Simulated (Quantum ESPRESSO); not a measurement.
# ZnSe (F-43m): thermal conductivity from displaced supercells, part 3 of 5

Aim: the lattice thermal conductivity of ZnSe, from forces on displaced supercells.

Experimental results on record:
- thermal conductivity 19 W/m/K near room temperature (given in “Combining the AFLOW GIBBS and Elastic Libraries to efficiently and robustly screen thermo-mechanical properties of solids”, 2017, arXiv:1611.05714)

Quantum ESPRESSO 7.5; DFT LDA, scalar-relativistic, plane waves, GBRV ultrasoft pseudopotentials.

So far. Step 2 (Probe on a coarse mesh): The start is under -3.3 GPa at this level and looks like an insulator or semiconductor on this mesh. Step 3 (Relaxation): After the last step pw.x solved the final cell once more on a basis chosen for it, which moves the energy without moving the atoms. The relaxed cell has a = 5.563 Å (conventional setting).

### Step 4. Self-consistent run

A tight ground state at this cell gives the energy of this member; its pressure is the stress at this cutoff, which can carry an offset from the finite basis.

Contents of scf.in:

```
 &control
    calculation='scf',
    prefix='x',
    outdir='./tmp',
    pseudo_dir='./pseudo',
    tprnfor=.true.,
    tstress=.true.,
 /
 &system
    ibrav=0,
    nat=2,
    ntyp=2,
    ecutwfc=45.0,
    ecutrho=270.0,
    occupations='fixed',
    nbnd=15,
 /
 &electrons
    conv_thr=1.0d-12,
    mixing_beta=0.7,
    electron_maxstep=100,
 /
ATOMIC_SPECIES
 Zn     65.3800  Zn.upf
 Se     78.9710  Se.upf
CELL_PARAMETERS angstrom
     0.000000000    2.781582612    2.781582612
     2.781582612    0.000000000    2.781582612
     2.781582612    2.781582612    0.000000000
ATOMIC_POSITIONS crystal
 Zn     0.000000000   0.000000000   0.000000000
 Se     0.250000000   0.250000000   0.250000000
K_POINTS automatic
 8 8 8 0 0 0
```

On the command line:

```
$ OMP_NUM_THREADS=1 mpirun -n 8 pw.x -nk 8 -in scf.in > scf.out
```

The log of the run:

```text
[banner, memory and clock lines left out]
Program PWSCF v.7.5

     Message from routine setup:
     using ibrav=0 with symmetry is DISCOURAGED, use correct ibrav instead

     G-vector sticks info

     bravais-lattice index     =            0
     lattice parameter (alat)  =       7.4337  a.u.
     unit-cell volume          =     290.4708 (a.u.)^3
     number of atoms/cell      =            2
     number of atomic types    =            2
     number of electrons       =        26.00
     number of Kohn-Sham states=           15
     kinetic-energy cutoff     =      45.0000  Ry
     charge density cutoff     =     270.0000  Ry
     scf convergence threshold =      1.0E-12
     mixing beta               =       0.7000
     number of iterations used =            8  plain     mixing
     Exchange-correlation= SLA  PZ   NOGX NOGC
                           (   1   1   0   0   0   0   0)

     celldm(1)=   7.433714  celldm(2)=   0.000000  celldm(3)=   0.000000
     celldm(4)=   0.000000  celldm(5)=   0.000000  celldm(6)=   0.000000

     crystal axes: (cart. coord. in units of alat)
               a(1) = (   0.000000   0.707107   0.707107 )
               a(2) = (   0.707107   0.000000   0.707107 )
               a(3) = (   0.707107   0.707107   0.000000 )

     reciprocal axes: (cart. coord. in units 2 pi/alat)
               b(1) = ( -0.707107  0.707107  0.707107 )
               b(2) = (  0.707107 -0.707107  0.707107 )
               b(3) = (  0.707107  0.707107 -0.707107 )

     PseudoPot. # 1 for Zn read from file:
     ./pseudo/Zn.upf
     Pseudo is Ultrasoft, Zval = 20.0
     Using radial grid of  943 points,  6 beta functions with:
                l(1) =   0
                l(2) =   0
                l(3) =   1
                l(4) =   1
                l(5) =   2
                l(6) =   2
     Q(r) pseudized with  8 coefficients,  rinner =    1.100   1.100   1.100
                                                       1.100   1.100

     PseudoPot. # 2 for Se read from file:
     ./pseudo/Se.upf
     Pseudo is Ultrasoft + core correction, Zval =  6.0
     Using radial grid of  877 points,  6 beta functions with:
                l(1) =   0
                l(2) =   0
                l(3) =   1
                l(4) =   1
                l(5) =   2
                l(6) =   2
     Q(r) pseudized with  8 coefficients,  rinner =    1.300   1.300   1.300
                                                       1.300   1.300

     atomic species   valence    mass     pseudopotential
     Zn               20.00    65.38000     Zn( 1.00)
     Se                6.00    78.97100     Se( 1.00)

     24 Sym. Ops. (no inversion) found

   Cartesian axes

     site n.     atom                  positions (alat units)
         1        Zn     tau(   1) = (   0.0000000   0.0000000   0.0000000  )
         2        Se     tau(   2) = (   0.3535534   0.3535534   0.3535534  )

     number of k points=    29
                       cart. coord. in units 2pi/alat
        k(    1) = (   0.0000000   0.0000000   0.0000000), wk =   0.0039062
        k(    2) = (   0.0883883   0.0883883  -0.0883883), wk =   0.0312500
        k(    3) = (   0.1767767   0.1767767  -0.1767767), wk =   0.0312500
        k(    4) = (   0.2651650   0.2651650  -0.2651650), wk =   0.0312500
        k(    5) = (  -0.3535534  -0.3535534   0.3535534), wk =   0.0156250
        k(    6) = (   0.1767767   0.0000000   0.0000000), wk =   0.0234375
        k(    7) = (   0.2651650   0.0883883  -0.0883883), wk =   0.0937500
        k(    8) = (   0.3535534   0.1767767  -0.1767767), wk =   0.0937500
        k(    9) = (  -0.2651650  -0.4419417   0.4419417), wk =   0.0937500
        k(   10) = (  -0.1767767  -0.3535534   0.3535534), wk =   0.0937500
        k(   11) = (  -0.0883883  -0.2651650   0.2651650), wk =   0.0937500
        k(   12) = (   0.0000000  -0.1767767   0.1767767), wk =   0.0468750
        k(   13) = (   0.3535534   0.0000000   0.0000000), wk =   0.0234375
        k(   14) = (   0.4419417   0.0883883  -0.0883883), wk =   0.0937500
        k(   15) = (  -0.1767767  -0.5303301   0.5303301), wk =   0.0937500
        k(   16) = (  -0.0883883  -0.4419417   0.4419417), wk =   0.0937500
[...]
k(   22) = (   0.3535534   0.1767767   0.0000000), wk =   0.0937500
        k(   23) = (  -0.2651650  -0.4419417   0.6187184), wk =   0.1875000
        k(   24) = (  -0.1767767  -0.3535534   0.5303301), wk =   0.0937500
        k(   25) = (  -0.1767767  -0.5303301   0.7071068), wk =   0.0937500
        k(   26) = (  -0.0883883  -0.4419417   0.6187184), wk =   0.1875000
        k(   27) = (   0.0000000  -0.3535534   0.5303301), wk =   0.0937500
        k(   28) = (  -0.7071068   0.1767767  -0.0000000), wk =   0.0468750
        k(   29) = (  -0.7071068   0.3535534   0.0000000), wk =   0.0234375

     Dense  grid:    21883 G-vectors     FFT dimensions: (  40,  40,  40)

     Smooth grid:    11791 G-vectors     FFT dimensions: (  32,  32,  32)

     Initial potential from superposition of free atoms

     starting charge      25.9998, renormalised to      26.0000
     Starting wfcs are   17 randomized atomic wfcs

     per-process dynamical memory:    27.4 Mb

     Self-consistent Calculation

     iteration #  1     ecut=    45.00 Ry     beta= 0.70
     Davidson diagonalization with overlap
     ethr =  1.00E-02,  avg # of iterations =  2.9

     Threshold (ethr) on eigenvalues was too large:
     Diagonalizing with lowered threshold

     Davidson diagonalization with overlap
     ethr =  2.75E-04,  avg # of iterations =  2.2

     total energy              =    -504.49514420 Ry
     estimated scf accuracy    <       0.07154622 Ry

     iteration #  2     ecut=    45.00 Ry     beta= 0.70
     Davidson diagonalization with overlap
     ethr =  2.75E-04,  avg # of iterations =  2.8

     total energy              =    -504.50967806 Ry
     estimated scf accuracy    <       0.07411269 Ry

     iteration #  3     ecut=    45.00 Ry     beta= 0.70
     Davidson diagonalization with overlap
     ethr =  2.75E-04,  avg # of iterations =  2.1

     total energy              =    -504.52594075 Ry
     estimated scf accuracy    <       0.00143860 Ry

     iteration #  4     ecut=    45.00 Ry     beta= 0.70
     Davidson diagonalization with overlap
     ethr =  5.53E-06,  avg # of iterations =  3.0

     total energy              =    -504.52619808 Ry
     estimated scf accuracy    <       0.00007947 Ry

     iteration #  5     ecut=    45.00 Ry     beta= 0.70
     Davidson diagonalization with overlap
     ethr =  3.06E-07,  avg # of iterations =  3.7

     total energy              =    -504.52621495 Ry
     estimated scf accuracy    <       0.00000101 Ry

     iteration #  6     ecut=    45.00 Ry     beta= 0.70
     Davidson diagonalization with overlap
     ethr =  3.88E-09,  avg # of iterations =  7.1

     total energy              =    -504.52621884 Ry
     estimated scf accuracy    <       0.00000012 Ry

     iteration #  7     ecut=    45.00 Ry     beta= 0.70
     Davidson diagonalization with overlap
     ethr =  4.47E-10,  avg # of iterations =  3.3

     total energy              =    -504.52621889 Ry
     estimated scf accuracy    <       0.00000004 Ry

     iteration #  8     ecut=    45.00 Ry     beta= 0.70
     Davidson diagonalization with overlap
     ethr =  1.40E-10,  avg # of iterations =  2.8

     total energy              =    -504.52621890 Ry
     estimated scf accuracy    <          5.0E-11 Ry

     iteration #  9     ecut=    45.00 Ry     beta= 0.70
     Davidson diagonalization with overlap
     ethr =  1.92E-13,  avg # of iterations = 12.6

     total energy              =    -504.52621890 Ry
     estimated scf accuracy    <          7.1E-11 Ry

     iteration # 10     ecut=    45.00 Ry     beta= 0.70
     Davidson diagonalization with overlap
     ethr =  1.92E-13,  avg # of iterations =  2.0

     total energy              =    -504.52621890 Ry
     estimated scf accuracy    <          3.6E-12 Ry

     iteration # 11     ecut=    45.00 Ry     beta= 0.70
     Davidson diagonalization with overlap
     ethr =  1.00E-13,  avg # of iterations =  1.4

     End of self-consistent calculation

          k = 0.0000 0.0000 0.0000 (  1459 PWs)   bands (ev):

  -117.8139 -72.4449 -72.4449 -72.4449  -6.9043  -0.0765  -0.0765  -0.0765
     0.3382   0.3382   6.7970   6.7970   6.7970   8.0479  12.4812

          k = 0.0884 0.0884-0.0884 (  1456 PWs)   bands (ev):

  -117.8139 -72.4449 -72.4449 -72.4449  -6.7919  -0.0734  -0.0588  -0.0588
     0.3365   0.3365   5.3770   6.6258   6.6258   9.0741  12.4394

          k = 0.1768 0.1768-0.1768 (  1468 PWs)   bands (ev):

  -117.8139 -72.4452 -72.4449 -72.4449  -6.4982  -0.0251  -0.0200  -0.0200
     0.3378   0.3378   3.5300   6.2645   6.2645   9.4872  13.3567

          k = 0.2652 0.2652-0.2652 (  1471 PWs)   bands (ev):

  -117.8140 -72.4452 -72.4450 -72.4450  -6.1645   0.0108   0.0108   0.1780
     0.3500   0.3500   1.9752   5.9531   5.9531   9.3302  13.1559

          k =-0.3536-0.3536 0.3536 (  1476 PWs)   bands (ev):

  -117.8140 -72.4453 -72.4450 -72.4450  -6.0111   0.0206   0.0206   0.3589
     0.3589   0.5147   1.1279   5.8346   5.8346   9.2384  13.0777

          k = 0.1768 0.0000 0.0000 (  1459 PWs)   bands (ev):

  -117.8139 -72.4450 -72.4449 -72.4449  -6.7543  -0.0910  -0.0434  -0.0434
     0.3246   0.3464   5.3925   6.3177   6.3177   9.5636  11.6821

          k = 0.2652 0.0884-0.0884 (  1471 PWs)   bands (ev):

  -117.8140 -72.4451 -72.4450 -72.4450  -6.5201  -0.0790  -0.0023  -0.0004
     0.3178   0.3535   4.0142   5.8961   5.9489  10.2518  11.6542

          k = 0.3536 0.1768-0.1768 (  1476 PWs)   bands (ev):

  -117.8140 -72.4452 -72.4450 -72.4450  -6.1945  -0.0110   0.0341   0.0986
     0.3392   0.3616   2.4872   5.4675   5.6085  10.1921  12.4414

          k =-0.2652-0.4419 0.4419 (  1478 PWs)   bands (ev):

  -117.8140 -72.4453 -72.4450 -72.4450  -5.9719   0.0196   0.0468   0.3012
     0.3611   0.4883   1.3893   5.0803   5.5767  10.0818  12.5273

          k =-0.1768-0.3536 0.3536 (  1485 PWs)   bands (ev):

  -117.8140 -72.4453 -72.4451 -72.4450  -6.0233   0.0232   0.0367   0.2766
     0.3420   0.4039   1.6771   4.9486   5.8099  10.1321  12.7021

          k =-0.0884-0.2652 0.2652 (  1478 PWs)   bands (ev):

  -117.8140 -72.4452 -72.4450 -72.4450  -6.3062   0.0027   0.0045   0.0377
     0.3238   0.3606   2.9646   5.1569   6.2106  10.2624  12.9062

          k = 0.0000-0.1768 0.1768 (  1464 PWs)   bands (ev):

  -117.8139 -72.4451 -72.4450 -72.4449  -6.6183  -0.0644  -0.0371  -0.0217
     0.3248   0.3464   4.4087   5.7943   6.5714   9.9061  12.2485

          k = 0.3536 0.0000 0.0000 (  1475 PWs)   bands (ev):

  -117.8140 -72.4451 -72.4450 -72.4450  -6.3615  -0.1082   0.0468   0.0468
     0.3063   0.3659   3.7493   5.4046   5.4046  10.5214  10.8033

          k = 0.4419 0.0884-0.0884 (  1481 PWs)   bands (ev):

  -117.8140 -72.4452 -72.4451 -72.4450  -6.0946  -0.0680   0.0945   0.1076
     0.3393   0.3742   2.7881   4.8057   5.0703  10.3862  11.1944

          k =-0.1768-0.5303 0.5303 (  1478 PWs)   bands (ev):

  -117.8140 -72.4452 -72.4451 -72.4450  -5.8701   0.0030   0.1129   0.2127
     0.3689   0.4901   1.8609   4.0984   5.0341  10.3905  12.3965

          k =-0.0884-0.4419 0.4419 (  1490 PWs)   bands (ev):

  -117.8140 -72.4453 -72.4452 -72.4451  -5.8443   0.0258   0.0980   0.2943
     0.3442   0.5473   1.6799   3.7068   5.3104  10.6263  12.9521

          k = 0.0000-0.3536 0.3536 (  1478 PWs)   bands (ev):

[...]
k = 0.5303-0.0000 0.0000 (  1479 PWs)   bands (ev):

[...]
k =-0.0884-0.6187 0.6187 (  1483 PWs)   bands (ev):

[...]
k = 0.0000-0.5303 0.5303 (  1480 PWs)   bands (ev):

[...]
k =-0.7071 0.0000 0.0000 (  1476 PWs)   bands (ev):

[...]
k = 0.3536 0.1768 0.0000 (  1476 PWs)   bands (ev):

  -117.8140 -72.4451 -72.4451 -72.4450  -6.2672  -0.0464   0.0355   0.0613
     0.3197   0.3663   3.1856   4.8628   5.7661  11.0112  11.5116

          k =-0.2652-0.4419 0.6187 (  1483 PWs)   bands (ev):

  -117.8140 -72.4452 -72.4451 -72.4450  -5.9875   0.0224   0.0617   0.1941
     0.3504   0.4047   2.1392   4.2825   5.3669  11.0722  12.2177

          k =-0.1768-0.3536 0.5303 (  1494 PWs)   bands (ev):

  -117.8140 -72.4453 -72.4452 -72.4451  -5.8620   0.0333   0.0790   0.2953
     0.3449   0.5739   1.5088   4.1434   5.1673  11.0363  12.1554

          k =-0.1768-0.5303 0.7071 (  1485 PWs)   bands (ev):

  -117.8140 -72.4452 -72.4451 -72.4451  -5.8781  -0.0221   0.1192   0.1844
     0.3718   0.4342   2.2129   4.1829   4.6736  10.7347  11.1976

          k =-0.0884-0.4419 0.6187 (  1487 PWs)   bands (ev):

  -117.8140 -72.4452 -72.4452 -72.4451  -5.7506   0.0258   0.1353   0.2581
     0.3472   0.6146   1.7723   3.6120   4.5068  11.0372  12.4116

          k = 0.0000-0.3536 0.5303 (  1482 PWs)   bands (ev):

  -117.8140 -72.4452 -72.4451 -72.4451  -5.7992   0.0412   0.1054   0.2858
     0.3311   0.5583   1.8649   3.4908   4.8437  11.3988  12.7808

          k =-0.7071 0.1768-0.0000 (  1490 PWs)   bands (ev):

  -117.8140 -72.4453 -72.4451 -72.4451  -5.7035  -0.0170   0.1776   0.2257
     0.3716   0.6114   1.7347   4.0549   4.0828  10.4363  11.0140

          k =-0.7071 0.3536 0.0000 (  1480 PWs)   bands (ev):

  -117.8140 -72.4452 -72.4452 -72.4451  -5.7005   0.0425   0.1547   0.2943
     0.3030   0.6843   1.7595   3.7557   3.8194  12.1434  12.4944

     highest occupied, lowest unoccupied level (ev):     6.7970    8.0479

!    total energy              =    -504.52621890 Ry
     estimated scf accuracy    <          6.4E-14 Ry

     The total energy is the sum of the following terms:
     one-electron contribution =    -463.36254541 Ry
     hartree contribution      =     238.19490986 Ry
     xc contribution           =     -70.90296075 Ry
     ewald contribution        =    -208.45562260 Ry

     convergence has been achieved in  11 iterations

     Forces acting on atoms (cartesian axes, Ry/au):

     atom    1 type  1   force =    -0.00000000   -0.00000000    0.00000000
     atom    2 type  2   force =     0.00000000    0.00000000   -0.00000000

     Total force =     0.000000     Total SCF correction =     0.000000

     Computing stress (Cartesian axis) and pressure

          total   stress  (Ry/bohr**3)                   (kbar)     P=        0.51
   0.00000347   0.00000000  -0.00000000            0.51        0.00       -0.00
   0.00000000   0.00000347  -0.00000000            0.00        0.51       -0.00
  -0.00000000  -0.00000000   0.00000347           -0.00       -0.00        0.51

     XML data file, charge density, pseudopotentials, collected wavefunctions
```

The job ended after 3.4 s (8 MPI ranks of Arm Neoverse V1, shared host).

On a basis chosen for the relaxed cell the pressure is 0.051 GPa, small enough for phonons.

(Continued in part 4 of 5.)

[Logs are printed without paths, hosts, clocks, repeated set-up lines and the standing remarks that a program may print on its own settings, such as how far it seeks lower states.]

[Hosts, paths, dates, database ids (printed as entryN), source tags and the programs' standing remarks are cut or masked in the printed files.]

[A step with changed settings may run another functional than the one named; its input shows which.]

[Of the runs on displaced cells, only some may be shown.]
